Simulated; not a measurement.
# MgF2 (P4_2/mnm): V_F, q = −1, part 2 of 2

How does the lattice of MgF2 (P4_2/mnm) respond to V_F at charge −1, and which states lie at the filling edge? The model is a cell of 72 host atoms with 1 F taken out.

Plane-wave PAW DFT, PBEsol; relaxation and single points of a defect supercell at fixed charge in a uniform background.

So far: Starting point; Geometry, PBEsol.

## 3. Single point on the relaxed structure

Level of this step: plane-wave PAW DFT, PBEsol; single point of a charged defect supercell on the structure relaxed with PBEsol; PAW set soft_1.

Defect states can disperse in a cell of this size, so the energy is taken again at a 2×2×2 shifted mesh, on the relaxed structure. This run also reports how far each state near the gap is spread.

The sampling is now a 2×2×2 shifted mesh.

Contents of qm1.point/input.yaml:

```yaml
crystal:
  checkpoint: "../qm1.relax.run"
  host: checkpoint
total_charge: -1
basis:
  ecutwfc: 420
  xc_grid: 2
hamiltonian:
  xc: pbesol
  pseudopotentials: { kind: paw, paw: { folder: soft_1 }, xc_functional: pbe }
kpoints:
  mp_grid: { grid: [2, 2, 2], shift: [0.5, 0.5, 0.5] }
scf:
  occupations: { method: fermi_dirac, width: 0.01 }
  max_iter: 80
output:
  forces: true
  eigenvalues: true
  charged_corrections:
    epsilon: [2.03, 2.03, 2.06]
    static_epsilon: [5.73, 5.73, 4.84]
    defect_position: [0.401731, 0.598269, 0.5]
  eigenstates: { localisation: true }
  populations: true
  band_densities: [{ bands: [v1, v1] }, { bands: [c1, c1] }]
  write_density: true
  write_potential: true
  volumetric_format: npy
checkpoint:
  read: "../qm1.relax.run"
  write: "../qm1.point.run"
  compress: false
  write_wavefunctions: false
  write_every: 100000
```

Run with:

```console
dft run input.yaml --threads 4 --pin off --max-ram 7536MiB --backend cpu --events-out ev --progress --plain --runs-dir out
```

Numbers of over 12 decimals in the logs are rounded to 6 here.

Log:

```text
[...]
crystal.checkpoint: the structure is that of <dir>, a `relax` run, at its step 7: its result, under pbesol at a charge of -1 e; 71 atoms read, 0 with a starting moment; crystal.structure_sha256 for this input is
[...]
Crystal: 71 atoms, lattice volume = 827.437 Å³
Basis set: ecut = 420 eV, 16167 PW (Γ), exchange–correlation on 128×128×128 points (8 copies of the dense FFT grid, shifted against one another)
Bands: 356, of which v1, the nominal top of the filled ones, is band 285 counted from 1 (284 counted from 0)
Symmetry: 1 space group operations
[...]
k-points: 4 of 8 (time reversal used)
[...]
Stability of the state it starts from, as read at its close in the unpolarized treatment: not read negative (Ritz values of 1 − χ₀K, real part plus size of imaginary part, from 1.0 to 1.3, by its mixing steps under no symmetry)
[...]
iter 1 solved again at ethr=3.74e-8 eV; its pass at ethr=3.10e-3 eV (dr2=2.13e-4 eV) is discarded
[...]
SCF iter   4: F=-83618.344285 eV  HF=-83618.344285 eV  |F-HF|=4.15e-9  |Δ(HF+E_count)|=   1.48e-8  Δρ=2.27e-6  dr2=4.96e-8  ethr=1.75e-11  ⟨swp⟩=8.0  Hψ=9649  notcnv=0
SCF 1 converged in 4 iterations: F = -83618.344285 eV  dr2 = 4.96e-8
[...]
SCF converged after 4 iterations
Free energy (F): -83618.344285 eV
[...]
Internal energy: -83618.344285 eV  (E = F + TS)
E sigma→0 (E₀):  -83618.344285 eV
Fermi energy:    8.068482 eV
[...]
--- Forces (eV/Å), atoms counted from 1 ---
  atom   1  Mg    -0.00577331    -0.00293018    -0.00017443
  atom   2  Mg     0.00245458    -0.00291239     0.00032628
  [... 6 atoms left out ...]
  atom   9  F      0.00483561     0.00484650     0.00353104
  [... 5 atoms left out ...]
  atom  15  F      0.00381403     0.00272723    -0.00167783
  [... 9 atoms left out ...]
  atom  25  Mg     0.01406402    -0.01543713    -0.00091008
  [... 1 atom left out ...]
  atom  27  F     -0.00314036     0.00285734    -0.00052010
  atom  28  F     -0.00157909     0.00175179    -0.00160992
  [... 18 atoms left out ...]
  atom  47  F     -0.00210654     0.00181301     0.00033949
  [... 13 atoms left out ...]
  atom  61  Mg     0.00697724    -0.00689711    -0.00783208
  [... 2 atoms left out ...]
  atom  64  F     -0.00247452    -0.00174855     0.00171695
  [... 2 atoms left out ...]
  atom  67  Mg     0.00558307    -0.00491532     0.00711009
  [... 2 atoms left out ...]
  atom  70  F     -0.00440357    -0.00559509    -0.00358528
  [... 1 atom left out ...]
  max |Σ_I F_I| component: 6.44e-6 eV/Å
[...]
F Makov-Payne    = n/a  (the rows are of the electrons' constant alone; dft place-levels tells what screens the charge)
[...]
--- Band table (eV) ---
[...]
[... further k-points left out ...]
--- Löwdin populations: 71 sites ---
  site symbol       q [e]
     0     Mg      8.3484
     1     Mg      8.3477
  [... 6 atoms left out ...]
     8      F      7.7840
  [... 5 atoms left out ...]
    14      F      7.7840
  [... 9 atoms left out ...]
    24     Mg      8.7733
  [... 1 atom left out ...]
    26      F      7.7846
    27      F      7.7846
  [... 18 atoms left out ...]
    46      F      7.7911
  [... 13 atoms left out ...]
    60     Mg      8.6845
  [... 2 atoms left out ...]
    63      F      7.7840
  [... 2 atoms left out ...]
    66     Mg      8.6842
  [... 2 atoms left out ...]
    69      F      7.7840
  [... 1 atom left out ...]
  spilling = 0.005012 (of n_electrons = 570.000000)
--- Band densities, each state counted as filled ---
  window                                       electrons  max residual (eV)  cut levels
  bands: [v1, v1]                               2.000000             3.5e-9           0
  bands: [c1, c1]                               2.000000             2.4e-5           0
```

It took 86 s on 4 threads of Arm Neoverse V1, shared host; peak memory 5 GiB.

Under PBEsol at a 2×2×2 shifted mesh the largest force component on this structure is 0.02 eV/Å.

States next to the filling edge at the first k-point, on the run's own zero (eigenstates.tsv). The participation number counts the atoms that a state is spread over, of 71; bands count from 0.

| spin | band | energy (eV) | occupation | participation | largest share on | share |
| --- | --- | --- | --- | --- | --- | --- |
| both | 279 | 1.357 | 2.00 | 31.1 | F41 | 0.06 |
| both | 280 | 1.366 | 2.00 | 32.3 | F41 | 0.06 |
| both | 281 | 1.438 | 2.00 | 16.6 | F47 | 0.19 |
| both | 282 | 1.505 | 2.00 | 9.0 | F29 | 0.29 |
| both | 283 | 1.611 | 2.00 | 18.7 | F29 | 0.19 |
| both | 284 | 7.086 | 2.00 | 7.5 | Mg25 | 0.23 |
| both | 285 | 9.050 | 0.00 | 66.8 | F39 | 0.02 |
| both | 286 | 9.932 | 0.00 | 53.6 | F27 | 0.03 |
| both | 287 | 9.949 | 0.00 | 54.2 | Mg25 | 0.03 |
| both | 288 | 10.445 | 0.00 | 48.5 | F6 | 0.04 |
| both | 289 | 10.859 | 0.00 | 37.7 | Mg61 | 0.07 |

Under PBEsol at the first k-point of a 2×2×2 shifted mesh, the highest filled state is spread over 7 of 71 atoms, and the lowest empty one, 1.96 eV above it, is spread over 67 of 71 atoms.

Löwdin populations of the atoms near the centre, and their excess over far atoms of the same element, which can also hold differences between inequivalent host sites (the log counts sites from 0):

| atom | distance from the centre (Å) | electrons | excess |
| --- | --- | --- | --- |
| Mg25 | 1.78 | 8.773 | 0.425 |
| Mg61 | 1.89 | 8.685 | 0.337 |
| Mg67 | 1.89 | 8.684 | 0.336 |
| F47 | 2.65 | 7.791 | 0.014 |
| F64 | 2.92 | 7.784 | 0.007 |
| F9 | 2.93 | 7.784 | 0.007 |
| F70 | 2.93 | 7.784 | 0.007 |
| F27 | 2.93 | 7.785 | 0.007 |

Smooth density of the highest filled band in the ab plane at fractional z = 0.500, through the centre, with atoms of Mg and F within 0.45 Å of it.

Ten even steps from '_' (0.00 Å⁻³) to '@' (0.16 Å⁻³), each cell a mean:
```
____________________________________________________
____________________________________________________
______________________________::____________________
____________________________________________________
____________________..______________________________
____________........::::....________________________
____________..__..--==--::....______________________
____________....==**##**==--....____________________
____________::==**%%%%%%**==::..____________________
__________..::==**%%@@@@##++--..____________________
____________..--++##%%%%##++::..____________________
____________..::--++****++--..______________________
______________..::--------..________________________
______..________..........__::@@::__________________
____________________________::==::__________________
________________________________..__________________
____________________________________________________
____________________________________________________
____________________________________________________
____________________________________________________
____________________________________________________
____________________________________________________
____________________________________________________
____________________________________________________
```
Columns run along a (9.4 Å), rows up along b (9.4 Å). Atoms in or near the plane, at fractional coordinates: Mg at (0.25, 0.25), F at (0.40, 0.10), F at (0.09, 0.40), Mg at (0.27, 0.73), F at (0.10, 0.90), Mg at (0.75, 0.25), F at (0.90, 0.10), F at (0.60, 0.40), Mg at (0.75, 0.75), F at (0.90, 0.60), F at (0.60, 0.90).

Smooth density of the lowest empty band in the ab plane at fractional z = 0.500, through the centre, with atoms of Mg and F within 0.45 Å of it.

Ten even steps from '0' (0.00 × 1e-2 Å⁻³) to '9' (2.80 × 1e-2 Å⁻³), each cell a mean:
```
00000000000000000000110000
01730000000000067100111110
02620000000000024001111110
00000000000000000001111110
00000000000000000000011110
00000001001000000001001100
00000010012110000000000000
00000000133221000000000000
00000001344432100000000310
00000011344432100000001740
00000001234432100000000210
00000000123321000000000000
00000000011110000000000000
01300000000000032000001100
03930000000000169100111110
00100000000000012000111110
00000000000000000000011110
00011010000000000001111111
01111000000000001101001000
01111100000000011111000000
01111110002200011111100320
01111110026500011111002960
01110000001100000011000210
00000000000000000000000000
```
Columns run along a (9.4 Å), rows up along b (9.4 Å). Atoms in or near the plane, at fractional coordinates: Mg at (0.25, 0.25), F at (0.40, 0.10), F at (0.09, 0.40), Mg at (0.27, 0.73), F at (0.10, 0.90), Mg at (0.75, 0.25), F at (0.90, 0.10), F at (0.60, 0.40), Mg at (0.75, 0.75), F at (0.90, 0.60), F at (0.60, 0.90).

Valence density in the ab plane at fractional z = 0.500, through the centre, with atoms of Mg and F within 0.45 Å of it. It is the smooth field of the valence electrons, not physical close to the nuclei.

Ten steps, logarithmic in the rise over the least value, from '0' (0 e/Å³) to '9' (22 e/Å³), each cell a mean:
```
13442000000001344200000000
25774100000002587410000000
26875100000002587510000000
13553100000001354310000000
01111123100000111136510000
00000389610000000279840000
00000499710000000169730000
00000156310000000013212321
10000000000000000000025763
10000000000000000000036874
10000000000000000000025663
01110000000000111000002221
13432000000001244200000000
26774100000002577410000000
26874100000002688520000000
14553110000001355310000000
01211376200000122136510000
00001699500000000179940000
00001587311000000168831000
00000122123310000013212331
10000000257631000000025763
10000000368741000000036874
10000000246531000000024663
01110000012210111000002221
```
Columns run along a (9.4 Å), rows up along b (9.4 Å). Atoms in or near the plane, at fractional coordinates: Mg at (0.25, 0.25), F at (0.40, 0.10), F at (0.09, 0.40), Mg at (0.27, 0.73), F at (0.10, 0.90), Mg at (0.75, 0.25), F at (0.90, 0.10), F at (0.60, 0.40), Mg at (0.75, 0.75), F at (0.90, 0.60), F at (0.60, 0.90).

From the caveats of place-levels on the PBEsol run of this state at a 2×2×2 shifted mesh, each cut to its opening words:

- charge −1: its displacements don't fall off away from the defect: farther atoms stand 0.024 Å off the host's places

## 4. What came out

* charge: −1
* total moment: none, the run has no spin polarisation
* energy gained in the first finished relaxation of this state as set up: 1.18 eV, from the randomly displaced start
* largest displacement from the ideal sites: 0.25 Å
* atoms nearest to the centre: Mg 1.78, Mg 1.89, Mg 1.89, F 2.65, F 2.92, F 2.93, F 2.93, F 2.93, F 2.93, F 2.93, F 2.94, F 2.94 Å
* correction by place-levels, image charge and alignment (PBEsol): 0.43 eV
* highest filled state at the first k-point: spread over 7 of 71 atoms
* lowest empty state at the first k-point: 1.96 eV above it, spread over 67 of 71 atoms

At charge −1 the cell relaxes by 1.18 eV from its start (a figure that depends in part on that start) in its first finished relaxation; after the last one (PBEsol) atoms stand up to 0.25 Å from the ideal sites; at the first k-point the highest filled state is spread over 7 of 71 atoms and the lowest empty one lies 1.96 eV above it. place-levels (PBEsol) holds charge −1 at 0 μB, and puts (0/−1) at 6.22 eV above the valence top, with a gap of 6.60 eV. The energy fell by 1.176 eV from the randomly displaced start; against the sites as typed, Mg25 ends farthest off, by 0.25 Å, once the mean shift is taken out. Against a neutral run at the same places, place-levels reads the difference in charge as narrow (1.15 Å where it is widest against the cell, wide from 1.62 Å); the carrier so read can be that of either run. Limits: PBEsol makes the gap too small and tends to spread out bound carriers.

[Logs are printed without paths, hosts, clocks, repeated set-up lines and the standing remarks that a program may print on its own settings, such as how far it seeks lower states.]

[Hosts, paths, dates, database ids (printed as entryN), source tags and the programs' standing remarks are cut or masked in the printed files.]

[A defect's name tells the site on which it was built; relaxed atoms can leave that site.]

[For some hosts the program warned that the k-mesh of the response run may be too coarse for force constants and the static dielectric constant; such warnings are not shown here.]
